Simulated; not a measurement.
## SrO (Fm-3m): La_Sr, q = −1

Wanted: the geometry of La_Sr at charge −1 in SrO (Fm-3m), and the states that it brings. We take a cell of 54 host atoms with 1 Sr taken out and 1 La put in.

Main program and level: unnamed code; plane-wave PAW DFT, r2SCAN; relaxation and single points of a defect supercell at fixed charge in a uniform background.

## Step 1: The starting structure

The cell holds 54 atoms: 26 Sr, 27 O and 1 La. Cell: a = 10.947 Å, b = 10.947 Å, c = 10.947 Å, α = 60.0°, β = 60.0°, γ = 60.0°. It derives from SrO (space group Fm-3m). Nearest the centre at fractional (0.500, 0.500, 0.500): La27 at 0.00 Å, O30 at 2.58 Å, O36 at 2.58 Å, O52 at 2.58 Å, O48 at 2.58 Å, O46 at 2.58 Å, O34 at 2.58 Å, Sr11 at 3.65 Å. The cell carries charge −1.

Screening for the image-charge correction: ε∞ = 3.86, ε0 = 21.43, computed on the host (DFPT, PBEsol, on the r2SCAN cell), and a cell off the functional's own equilibrium shifts the ionic part.

The cell's shortest repeat is 10.9 Å.

The run is spin-polarised, with the moment locked to 2 μB.

## Step 2: Relaxing the atoms, r2SCAN

Random displacements of about 0.05 Å break the site symmetry at the start, so that the relaxation can reach a distorted minimum if there is one. Forces are taken at one point at (¼, ¼, ¼). The cell holds 1 electron more than the neutral one, with a uniform background that keeps it neutral on the whole. The moment is locked at 2 μB to get this spin state; other moments, where tried, are runs of their own.

Contents of qm1_M2.relax/input.yaml:

```yaml
crystal:
  lattice:
    - [0.0, 7.74040792, 7.74040792]
    - [7.74040792, 0.0, 7.74040792]
    - [7.74040792, 7.74040792, 0.0]
  atoms:
    - { symbol: Sr, position: [0.16666667, 0.16666667, 0.16666667] }
    - { symbol: O, position: [0.0, 0.0, 0.0] }
    - { symbol: Sr, position: [0.16666667, 0.16666667, 0.5] }
    - { symbol: O, position: [0.0, 0.0, 0.33333333] }
    - { symbol: Sr, position: [0.16666667, 0.16666667, 0.83333333] }
    - { symbol: O, position: [0.0, 0.0, 0.66666667] }
    - { symbol: Sr, position: [0.16666667, 0.5, 0.16666667] }
    - { symbol: O, position: [0.0, 0.33333333, 0.0] }
    - { symbol: Sr, position: [0.16666667, 0.5, 0.5] }
    - { symbol: O, position: [0.0, 0.33333333, 0.33333333] }
    - { symbol: Sr, position: [0.16666667, 0.5, 0.83333333] }
    - { symbol: O, position: [0.0, 0.33333333, 0.66666667] }
    - { symbol: Sr, position: [0.16666667, 0.83333333, 0.16666667] }
    - { symbol: O, position: [0.0, 0.66666667, 0.0] }
    - { symbol: Sr, position: [0.16666667, 0.83333333, 0.5] }
    - { symbol: O, position: [0.0, 0.66666667, 0.33333333] }
    - { symbol: Sr, position: [0.16666667, 0.83333333, 0.83333333] }
    - { symbol: O, position: [0.0, 0.66666667, 0.66666667] }
    - { symbol: Sr, position: [0.5, 0.16666667, 0.16666667] }
    - { symbol: O, position: [0.33333333, 0.0, 0.0] }
    - { symbol: Sr, position: [0.5, 0.16666667, 0.5] }
    - { symbol: O, position: [0.33333333, 0.0, 0.33333333] }
    - { symbol: Sr, position: [0.5, 0.16666667, 0.83333333] }
    - { symbol: O, position: [0.33333333, 0.0, 0.66666667] }
    - { symbol: Sr, position: [0.5, 0.5, 0.16666667] }
    - { symbol: O, position: [0.33333333, 0.33333333, 0.0] }
    - { symbol: La, position: [0.5, 0.5, 0.5] }
    - { symbol: O, position: [0.33333333, 0.33333333, 0.33333333] }
    - { symbol: Sr, position: [0.5, 0.5, 0.83333333] }
    - { symbol: O, position: [0.33333333, 0.33333333, 0.66666667] }
    - { symbol: Sr, position: [0.5, 0.83333333, 0.16666667] }
    - { symbol: O, position: [0.33333333, 0.66666667, 0.0] }
    - { symbol: Sr, position: [0.5, 0.83333333, 0.5] }
    - { symbol: O, position: [0.33333333, 0.66666667, 0.33333333] }
    - { symbol: Sr, position: [0.5, 0.83333333, 0.83333333] }
    - { symbol: O, position: [0.33333333, 0.66666667, 0.66666667] }
    - { symbol: Sr, position: [0.83333333, 0.16666667, 0.16666667] }
    - { symbol: O, position: [0.66666667, 0.0, 0.0] }
    - { symbol: Sr, position: [0.83333333, 0.16666667, 0.5] }
    - { symbol: O, position: [0.66666667, 0.0, 0.33333333] }
    - { symbol: Sr, position: [0.83333333, 0.16666667, 0.83333333] }
    - { symbol: O, position: [0.66666667, 0.0, 0.66666667] }
    - { symbol: Sr, position: [0.83333333, 0.5, 0.16666667] }
    - { symbol: O, position: [0.66666667, 0.33333333, 0.0] }
    - { symbol: Sr, position: [0.83333333, 0.5, 0.5] }
    - { symbol: O, position: [0.66666667, 0.33333333, 0.33333333] }
    - { symbol: Sr, position: [0.83333333, 0.5, 0.83333333] }
    - { symbol: O, position: [0.66666667, 0.33333333, 0.66666667] }
    - { symbol: Sr, position: [0.83333333, 0.83333333, 0.16666667] }
    - { symbol: O, position: [0.66666667, 0.66666667, 0.0] }
    - { symbol: Sr, position: [0.83333333, 0.83333333, 0.5] }
    - { symbol: O, position: [0.66666667, 0.66666667, 0.33333333] }
    - { symbol: Sr, position: [0.83333333, 0.83333333, 0.83333333] }
    - { symbol: O, position: [0.66666667, 0.66666667, 0.66666667] }
  host:
    repeats: [3, 3, 3]
    atoms:
      - { symbol: Sr, position: [0.5, 0.5, 0.5] }
      - { symbol: O, position: [0.0, 0.0, 0.0] }
total_charge: -1
basis:
  ecutwfc: 500
  xc_grid: 2
hamiltonian:
  xc: r2scan
  pseudopotentials: { kind: paw, paw: { folder: soft_1 } }
kpoints:
  mp_grid: { grid: [1, 1, 1], shift: [0.25, 0.25, 0.25] }
magnetization:
  spin_polarized: true
  initial_magnetization: 2
  spin_locking: { lock_magnetization: hard }
scf:
  occupations: { method: fixed }
  max_iter: 80
output:
  forces: true
  charged_corrections:
    epsilon: 3.86
    static_epsilon: 21.43
    defect_position: [0.5, 0.5, 0.5]
relax:
  f_tol: 0.02
  max_steps: 80
  random_displacement: { amplitude: 0.05, seed: 3222 }
checkpoint:
  write: "../qm1_M2.relax.run"
  compress: false
  write_wavefunctions: true
  write_every: 100000
```

The run is started by

```sh
dft run input.yaml --threads 8 --pin off --max-ram 15073MiB --backend cpu --events-out ev --progress --plain --runs-dir out
```

Numbers of over 12 decimals in the logs are rounded to 6 here.

The program printed:

```text
[... repeated set-up lines and file paths are left out, and long positions are rounded to six places ...]
Warning: This run holds its total moment fixed (magnetization.spin_locking.lock_magnetization: hard) and mixes its density by anderson or broyden (scf.mixing.algorithm, typed or taken by auto). [...]
Engine: dft, aarch64-unknown-linux-gnu
Pseudopotentials: kind: paw
Pseudopotential: Sr, paw, valence charge 10, recommended cutoff 500 eV (meta_gga), soft_1/Sr.paw
Pseudopotential: O, paw, valence charge 6, recommended cutoff 500 eV (meta_gga), soft_1/O.paw
Pseudopotential: La, paw, valence charge 11, recommended cutoff 500 eV (meta_gga), soft_1/La.paw
Functional definition: r2SCAN
  parameter k0 = 0.174
  parameter k1 = 0.065
  parameter a1 = 4.9479
  exchange = r2scan_x(k0 = k0, k1 = k1, a1 = a1)
  correlation = r2scan_c
Crystal: 54 atoms, lattice volume = 927.516 Å³
Basis set: ecut = 500 eV, 23505 PW (Γ), exchange–correlation on 160×160×160 points (8 copies of the dense FFT grid, shifted against one another)
Bands: 272, of which v1, the nominal top of the filled ones, is band 217 counted from 1 (216 counted from 0)
Symmetry: 1 space group operations
k-points: 1
Non-local potential: Sr, projectors of the file, l = 0: 3, l = 1: 2, l = 2: 2
Non-local potential: O, projectors of the file, l = 0: 2, l = 1: 2, l = 2: 1
Non-local potential: La, projectors of the file, l = 0: 3, l = 1: 2, l = 2: 2, l = 3: 3
PAW form: soft (Blöchl's): semilocal exchange-correlation on the pseudo side does not see the compensation charge
PAW frozen core: Sr, regenerated for the run's functional (the file was generated under x = pbe(κ = 0.804, μ = 0.219515), c = pbe(β = 0.066725))
PAW frozen core: O, regenerated for the run's functional (the file was generated under x = pbe(κ = 0.804, μ = 0.219515), c = pbe(β = 0.066725))
PAW frozen core: La, regenerated for the run's functional (the file was generated under x = pbe(κ = 0.804, μ = 0.219515), c = pbe(β = 0.066725))
PAW one-centre angular grid: Sr, 302 points (default); XC on 160 Gauss nodes
PAW one-centre angular grid: O, 302 points (default); XC on 160 Gauss nodes
PAW one-centre angular grid: La, 974 points (default); XC on 160 Gauss nodes
Initial density: superposition of atomic densities (chi_scale 0.1, normalization cell, long waves kept (reshape's long-wave potential 0.04 eV rms))
Starting moments: Σ|m| = 2 μB on 54 of 54 sites
Initial wavefunctions: pseudopotential atomic-orbital guess
Functional: x = r2scan, c = r2scan; τ floored in thin density (d = 2e-4 eV/Å³)
SCF iter   1: F=—  HF=-114128.730763 eV  |F-HF|=—  |Δ(HF+E_count)|=         —  Δρ=4.04e-2 (↑4.04e-2 ↓3.89e-2)  dr2=4.50e1  dr2_τ=4.67e-1  dr2_m=3.42e-2  M=2.000 μB ∫|m|=2.006 μB  β_m=1.20  ethr=3.10e-3  ⟨swp⟩=12.0  Hψ=3296  notcnv=0  defer=106
preconditioner: auto → Resta (q_TF=auto, 2.404 Å⁻¹)  ε∞=3.4  [insulator: Δε(μ)=0.030 eV  Ē_g=15.420 eV  n_scr=228 (ndim 8)  ℏωp=23.8 eV  f_vac=0.000  ε∞_Penn≈3.4]
spin=Collinear: Resta preconditioning applied to the charge; magnetization (m = ρ↑ − ρ↓) channel mixes plain (no charge-response kernel on spin).
SCF iter   2: F=—  HF=-114125.696003 eV  |F-HF|=—  |Δ(HF+E_count)|=    3.03e0  Δρ=1.55e-2 (↑1.55e-2 ↓1.53e-2)  dr2=8.48e0  dr2_τ=1.93e-1  dr2_m=2.39e-3  M=2.000 μB ∫|m|=2.099 μB  β_m=1.20  ethr=3.10e-3  ⟨swp⟩=4.5  Hψ=1150  notcnv=0  defer=102  κ⁻¹=1.0e0(r=1)
SCF iter   3: F=—  HF=-114126.299847 eV  |F-HF|=—  |Δ(HF+E_count)|=   6.04e-1  Δρ=9.91e-3 (↑9.91e-3 ↓9.83e-3)  dr2=4.12e0  dr2_τ=3.40e-2  dr2_m=3.95e-4  M=2.000 μB ∫|m|=2.159 μB  β_m=1.20  ethr=1.95e-3  ⟨swp⟩=4.0  Hψ=618  notcnv=0  defer=101  κ⁻¹=2.7e-2(r=2)
SCF iter   4: F=—  HF=-114127.671453 eV  |F-HF|=—  |Δ(HF+E_count)|=    1.37e0  Δρ=3.74e-3 (↑3.65e-3 ↓3.74e-3)  dr2=6.24e-1  dr2_τ=4.40e-3  dr2_m=2.56e-4  M=2.000 μB ∫|m|=2.212 μB  β_m=1.20  ethr=9.49e-4  ⟨swp⟩=4.5  Hψ=898  notcnv=0  defer=104  κ⁻¹=7.1e-3(r=3)
SCF iter   5: F=—  HF=-114127.765800 eV  |F-HF|=—  |Δ(HF+E_count)|=   9.43e-2  Δρ=1.79e-3 (↑1.79e-3 ↓1.79e-3)  dr2=8.02e-2  dr2_τ=1.35e-3  dr2_m=4.60e-4  M=2.000 μB ∫|m|=2.238 μB  β_m=1.20  ethr=1.44e-4  ⟨swp⟩=5.0  Hψ=908  notcnv=0  defer=106  κ⁻¹=1.6e-3(r=4)
SCF iter   6: F=—  HF=-114127.798228 eV  |F-HF|=—  |Δ(HF+E_count)|=   3.24e-2  Δρ=9.93e-4 (↑9.93e-4 ↓9.91e-4)  dr2=2.76e-2  dr2_τ=4.18e-4  dr2_m=4.49e-5  M=2.000 μB ∫|m|=2.246 μB  β_m=1.20  ethr=1.85e-5  ⟨swp⟩=5.0  Hψ=847  notcnv=0  defer=106  κ⁻¹=1.5e-4(r=5)
SCF iter   7: F=—  HF=-114127.808759 eV  |F-HF|=—  |Δ(HF+E_count)|=   1.05e-2  Δρ=3.74e-4 (↑3.70e-4 ↓3.74e-4)  dr2=3.70e-3  dr2_τ=8.93e-5  dr2_m=1.30e-4  M=2.000 μB ∫|m|=2.239 μB  β_m=1.20  ethr=6.36e-6  ⟨swp⟩=6.0  Hψ=853  notcnv=0  defer=106  κ⁻¹=6.7e-5(r=6)
SCF iter   8: F=—  HF=-114127.813063 eV  |F-HF|=—  |Δ(HF+E_count)|=   4.30e-3  Δρ=1.68e-4 (↑1.68e-4 ↓1.46e-4)  dr2=1.09e-3  dr2_τ=1.21e-5  dr2_m=3.19e-5  M=2.000 μB ∫|m|=2.234 μB  β_m=1.20  ethr=8.53e-7  ⟨swp⟩=3.5  Hψ=959  notcnv=0  defer=106  κ⁻¹=1.2e-5(r=7)
SCF iter   9: F=—  HF=-114127.813161 eV  |F-HF|=—  |Δ(HF+E_count)|=   9.84e-5  Δρ=9.56e-5 (↑9.56e-5 ↓9.48e-5)  dr2=1.69e-4  dr2_τ=4.55e-6  dr2_m=8.15e-7  M=2.000 μB ∫|m|=2.231 μB  β_m=1.20  ethr=2.51e-7  ⟨swp⟩=4.0  Hψ=844  notcnv=0  defer=106  κ⁻¹=3.4e-6(r=8)
SCF iter  10: F=—  HF=-114127.813270 eV  |F-HF|=—  |Δ(HF+E_count)|=   1.09e-4  Δρ=5.32e-5 (↑5.32e-5 ↓5.08e-5)  dr2=8.55e-5  dr2_τ=1.44e-6  dr2_m=1.79e-6  M=2.000 μB ∫|m|=2.229 μB  β_m=1.20  ethr=3.89e-8  ⟨swp⟩=3.0  Hψ=836  notcnv=0  defer=106  κ⁻¹=5.7e-6(r=8)
SCF iter  11: F=—  HF=-114127.813298 eV  |F-HF|=—  |Δ(HF+E_count)|=   2.80e-5  Δρ=1.87e-5 (↑1.87e-5 ↓1.75e-5)  dr2=7.07e-6  dr2_τ=1.79e-7  dr2_m=9.55e-8  M=2.000 μB ∫|m|=2.229 μB  β_m=1.20  ethr=2.30e-9  ⟨swp⟩=4.5  Hψ=1987  notcnv=0  κ⁻¹=1.6e-6(r=8)
SCF iter  12: F=-114127.813302 eV  HF=-114127.813302 eV  |F-HF|=1.20e-8  |Δ(HF+E_count)|=   3.70e-6  Δρ=1.13e-5 (↑1.13e-5 ↓1.05e-5)  dr2=3.84e-6  dr2_τ=5.31e-8  dr2_m=1.51e-8  M=2.000 μB ∫|m|=2.228 μB  ethr=1.63e-9  ⟨swp⟩=5.5  Hψ=1419  notcnv=0
SCF 1 converged in 12 iterations: F = -114127.813302 eV  dr2 = 3.84e-6
  greatest PAW one-centre occupation: 0.989 electrons in one spin orbital (limit 2), on the Sr atom at site 38 (counted from 0), in its partial waves of l = 0
relax step   1: F+E_penalty+E_count = -114127.81330214 eV  Δ(F+E_penalty+E_count) = +0.000e0 eV  max|allowed force component| = 5.253e-1 eV/Å  Δτ_max = 0.0000 Å  (12 SCF iters, dr2 threshold 1.00e-5 eV, accepted)
[... the SCF cycles and remarks between the steps are left out from here to the last step ...]
[...]
SCF iter   4: F=—  HF=-114128.279552 eV  |F-HF|=—  |Δ(HF+E_count)|=   2.19e-5  Δρ=1.90e-5 (↑1.83e-5 ↓1.90e-5)  dr2=1.03e-5  dr2_τ=1.90e-7  dr2_m=2.44e-8  M=2.000 μB ∫|m|=2.256 μB  β_m=1.20  ethr=2.57e-8  ⟨swp⟩=3.0  Hψ=947  notcnv=0  defer=95  κ⁻¹=1.4e-3(r=3)
SCF iter   5: F=—  HF=-114128.281248 eV  |F-HF|=—  |Δ(HF+E_count)|=   1.70e-3  Δρ=9.71e-6 (↑9.71e-6 ↓9.34e-6)  dr2=3.32e-6  dr2_τ=3.71e-8  dr2_m=9.73e-9  M=2.000 μB ∫|m|=2.256 μB  β_m=1.20  ethr=2.38e-9  ⟨swp⟩=2.5  Hψ=676  notcnv=0  defer=95  κ⁻¹=2.8e-4(r=4)
SCF iter   6: F=—  HF=-114128.281248 eV  |F-HF|=—  |Δ(HF+E_count)|=   3.78e-7  Δρ=3.60e-6 (↑3.15e-6 ↓3.60e-6)  dr2=4.89e-7  dr2_τ=5.80e-9  dr2_m=7.64e-9  M=2.000 μB ∫|m|=2.256 μB  β_m=1.20  ethr=7.66e-10  ⟨swp⟩=2.0  Hψ=819  notcnv=0  defer=95  κ⁻¹=5.9e-5(r=5)
SCF iter   7: F=—  HF=-114128.281248 eV  |F-HF|=—  |Δ(HF+E_count)|=   2.60e-8  Δρ=1.97e-6 (↑1.78e-6 ↓1.97e-6)  dr2=1.28e-7  dr2_τ=1.48e-9  dr2_m=1.32e-9  M=2.000 μB ∫|m|=2.256 μB  β_m=1.20  ethr=1.13e-10  ⟨swp⟩=2.5  Hψ=827  notcnv=0  defer=95  κ⁻¹=2.0e-5(r=6)
SCF iter   8: F=—  HF=-114128.281248 eV  |F-HF|=—  |Δ(HF+E_count)|=   3.98e-8  Δρ=9.70e-7 (↑8.79e-7 ↓9.70e-7)  dr2=1.38e-8  dr2_τ=4.87e-10  dr2_m=9.41e-10  M=2.000 μB ∫|m|=2.256 μB  β_m=1.20  ethr=2.30e-11  ⟨swp⟩=4.5  Hψ=1675  notcnv=0  κ⁻¹=3.3e-6(r=7)
SCF iter   9: F=-114128.281248 eV  HF=-114128.281248 eV  |F-HF|=1.73e-9  |Δ(HF+E_count)|=  7.13e-10  Δρ=6.76e-7 (↑6.76e-7 ↓6.34e-7)  dr2=8.90e-9  dr2_τ=1.94e-10  dr2_m=1.10e-10  M=2.000 μB ∫|m|=2.256 μB  ethr=3.18e-12  ⟨swp⟩=3.0  Hψ=1262  notcnv=0
SCF 9 converged in 9 iterations: F = -114128.281248 eV  dr2 = 8.90e-9
relax step   9: F+E_penalty+E_count = -114128.28124832 eV  Δ(F+E_penalty+E_count) = -5.231e-4 eV  max|allowed force component| = 3.129e-3 eV/Å  Δτ_max = 0.0057 Å  (9 SCF iters, accepted)
NSCF: frozen V_eff on 1 k-points
the band table was solved once a step of the walk had ended and its energy, with any forces and stress, was formed, with the checks that follow a solve (2861 applications of the Hamiltonian). They found nothing against the state; [...]
iter 1 solved again at ethr=2.07e-12 eV; its pass at ethr=3.10e-3 eV (dr2=8.99e-9 eV) is discarded
SCF iter   1: F=—  HF=-114128.281248 eV  |F-HF|=—  |Δ(HF+E_count)|=         —  Δρ=6.76e-7 (↑6.76e-7 ↓6.33e-7)  dr2=8.84e-9  dr2_τ=1.93e-10  dr2_m=1.12e-10  M=2.000 μB ∫|m|=2.256 μB  β_m=1.20  ethr=2.07e-12  ⟨swp⟩=2.0  Hψ=1875  notcnv=0
SCF iter   2: F=-114128.281248 eV  HF=-114128.281248 eV  |F-HF|=8.15e-10  |Δ(HF+E_count)|=   1.69e-9  Δρ=4.99e-7 (↑4.99e-7 ↓4.78e-7)  dr2=5.79e-9  dr2_τ=1.03e-10  dr2_m=1.60e-11  M=2.000 μB ∫|m|=2.256 μB  ethr=2.04e-12  ⟨swp⟩=2.5  Hψ=932  notcnv=0
SCF 10 converged in 2 iterations: F = -114128.281248 eV  dr2 = 5.79e-9
NSCF: frozen V_eff on 1 k-points
the band table was solved once a step of the walk had ended and its energy, with any forces and stress, was formed, with the checks that follow a solve (1906 applications of the Hamiltonian). They found nothing against the state; [...]
SCF converged after 2 iterations
Stability not checked: this state was not tested for a lower state beside it, because the mixer in use, unlike msr1, does not test its closes by its own steps (another_mixer; see scf.mixing.algorithm and scf.lower_state_search)
Magnetization: 2.0000 μB (218.0000 up, 216.0000 down)
Absolute magnetization: 2.2485 μB (∫|ρ↑−ρ↓|, with the PAW one-centre terms)
Spin contamination: 0.0018 ħ² per cell (⟨S²⟩ above its minimum at these occupations)
Per-site moments (μB) at R_I (Å): [(0.011555, 1.063244), (-0.000743997, 1.061495), (0.011165, 1.061522), [... 51 left out ...]
Free energy (F): -114128.281248 eV
Harris-Foulkes:  -114128.281248 eV  (|F-HF|=8.15e-10)
Internal energy: -114128.281248 eV  (E = F + TS)
E sigma→0 (E₀):  -114128.281248 eV
Fermi energy:    11.663611 (↑ 11.663611, ↓ 7.526857) eV
--- Per-component energies (eV) ---
  E_band       = -1842.386078
  E_kinetic    = 10921.911941
  E_local      = -23571.343457  (includes V_loc(G=0)·N_el)
  E_nonlocal   = 7525.453851
  E_hartree    = 6353.619010
  E_xc         = -6407.123889
  E_vxc        = -7445.989244  (∫ρ·V_xc dr)
  E_paw        = -80386.606341  (= ΣΔE_a)
  E_vpaw       = -2405.682302  (= ΣTr[D̂ρ^β])
  E_aug_tail   = 0.007542  (compensation charges beyond the density's cutoff)
  E_vtau       = 426.017581  (kinetic-family band-sum trace: ∫τ·v_τ [+ j·A + Jᵃ·Aᵃ] dr)
  E_ewald      = -28559.608776
  E_core_change = -4.591129  (= ΣΔE_core)
  E_smearing   = -0.000000  (= −TS)
  E_closure    = -0.000000  (closes the sum)
  E_deformation_potential = -18.745382  (in the stress; not in F)
  Σ components = -114128.281248   (vs F -114128.281248, Δ=0.00e0)
--- Forces (eV/Å), atoms counted from 1 ---
  atom   1  Sr    -0.00099600    -0.00027049     0.00080038
  atom   2  O      0.00015531     0.00044516     0.00086624
  [... 6 atoms left out ...]
  atom   9  Sr    -0.00030602     0.00043922     0.00142776
  [... 1 atom left out ...]
  atom  11  Sr     0.00031182     0.00085922    -0.00042192
  [... 3 atoms left out ...]
  atom  15  Sr    -0.00059889    -0.00076344     0.00058242
  [... 11 atoms left out ...]
  atom  27  La    -0.00114528     0.00077963    -0.00244831
  [... 2 atoms left out ...]
  atom  30  O      0.00009401     0.00180270    -0.00004430
  [... 3 atoms left out ...]
  atom  34  O      0.00047607    -0.00088327     0.00117794
  [... 1 atom left out ...]
  atom  36  O      0.00014170     0.00036961     0.00008591
  [... 9 atoms left out ...]
  atom  46  O     -0.00120690    -0.00136459    -0.00073755
  [... 1 atom left out ...]
  atom  48  O      0.00117167     0.00137250    -0.00193206
  [... 3 atoms left out ...]
  atom  52  O     -0.00011980    -0.00098764     0.00037895
  [... 2 atoms left out ...]
  max |Σ_I F_I| component: 2.69e-3 eV/Å
--- Charged-cell corrections in eV (Makov–Payne, q = -1.000 e, ε = 21.430) ---
  F (periodic)     = -114128.281248  (uncorrected; the corrections below are reported, never added to it)
  E_corr1          = +0.099502  (monopole, q²α_M/2εL)
  F Makov-Payne    = -114128.181746  (F + E_corr1; no measured alignment; for a localised charge, not one spread in a band: unchecked)
  no potential alignment in this run, which stands beside a crystal: run the host's input off dft write-host-input, and read the two finished runs by dft place-levels (neither reads a slab, a wire or a sheet, whose cell leaves a vacuum)
--- Band table (eV) ---
  k-point 0 ↑: bands = ["-25.7177", "-25.6710", "-25.6460", "-25.6425", [... 264 left out ...] "15.1100", "15.4748", "15.4945", "15.5131"]
  k-point 0 ↓: bands = ["-25.6989", "-25.6524", "-25.6276", "-25.6233", [... 264 left out ...] "15.1643", "15.5513", "15.5602", "15.5915"]
--- Relaxed structure (9 steps of the walk, 7 accepted, 0 SCFs on fresh bases) ---
  F+E_penalty+E_count = -114128.28124832 eV   max|allowed force component| = 3.129e-3 eV/Å
  atoms:
    - { symbol: Sr, position: [0.166064, 0.165896, 0.167386] }
    - { symbol: O, position: [-0.000632, -0.000557, 0.000888] }
    [... 6 atoms left out ...]
    - { symbol: Sr, position: [0.165775, 0.499408, 0.500933] }
    [... 1 atom left out ...]
    - { symbol: Sr, position: [0.164626, 0.499693, 0.834676] }
    [... 3 atoms left out ...]
    - { symbol: Sr, position: [0.164526, 0.833200, 0.501268] }
    [... 11 atoms left out ...]
    - { symbol: La, position: [0.499361, 0.499447, 0.500904] }
    [... 2 atoms left out ...]
    - { symbol: O, position: [0.336676, 0.334563, 0.665542] }
    [... 3 atoms left out ...]
    - { symbol: O, position: [0.336623, 0.664129, 0.336110] }
    [... 1 atom left out ...]
    - { symbol: O, position: [0.337301, 0.661798, 0.663164] }
    [... 9 atoms left out ...]
    - { symbol: O, position: [0.661411, 0.337055, 0.338700] }
    [... 1 atom left out ...]
    - { symbol: O, position: [0.662117, 0.334726, 0.665677] }
    [... 3 atoms left out ...]
    - { symbol: O, position: [0.662040, 0.664319, 0.336272] }
    [... 2 atoms left out ...]
```

The job ended after 4.5 min (8 threads of Arm Neoverse V1, shared host; peak memory 4 GiB; 34 min of CPU time).

The steps of the relaxation:

```tsv
step	energy less that of the first step (eV)	largest force component (eV/Å)
1	0.0000	0.5253
2	0.8378	1.4462
3	-0.4413	0.1374
4	-0.4573	0.1094
5	-0.4625	0.1975
6	-0.4674	0.0232
7	-0.4674	0.0222
8	-0.4669	0.0314
9	-0.4679	0.0031
```

Relaxation steps 2, 8 were tried and not accepted.

The atoms that moved most (Å, from the sites as typed, ahead of the random displacement, the mean shift of all atoms taken out):

```tsv
atom	dx	dy	dz	length
O46	0.068	-0.001	-0.002	0.068
O36	-0.067	0.001	0.002	0.068
O48	0.000	-0.045	-0.015	0.047
O34	-0.001	0.045	0.015	0.047
O30	-0.002	0.015	0.045	0.047
O52	0.002	-0.015	-0.045	0.047
Sr23	0.001	0.013	-0.013	0.018
Sr31	-0.001	-0.013	0.013	0.018
```

The largest force component ends at 0.0031 eV/Å, within the tolerance of 0.02 eV/Å. The energy fell by 0.47 eV, counted from the randomly displaced start.

Neighbours of La27 at the end:

```tsv
atom	distance (Å)
O46	2.513
O36	2.513
O48	2.535
O34	2.535
O52	2.535
O30	2.536
Sr45	3.652
Sr9	3.652
Sr43	3.658
Sr11	3.659
Sr15	3.659
Sr39	3.660
Sr33	3.660
Sr29	3.660
Sr25	3.660
Sr21	3.661
```

(Continued in part 2 of 2.)

[Logs are printed without paths, hosts, clocks, repeated set-up lines and the standing remarks that a program may print on its own settings, such as how far it seeks lower states.]

[Hosts, paths, dates, database ids (printed as entryN), source tags and the programs' standing remarks are cut or masked in the printed files.]

[A defect's name tells the site on which it was built; relaxed atoms can leave that site.]

[For some hosts the program warned that the k-mesh of the response run may be too coarse for force constants and the static dielectric constant; such warnings are not shown here.]
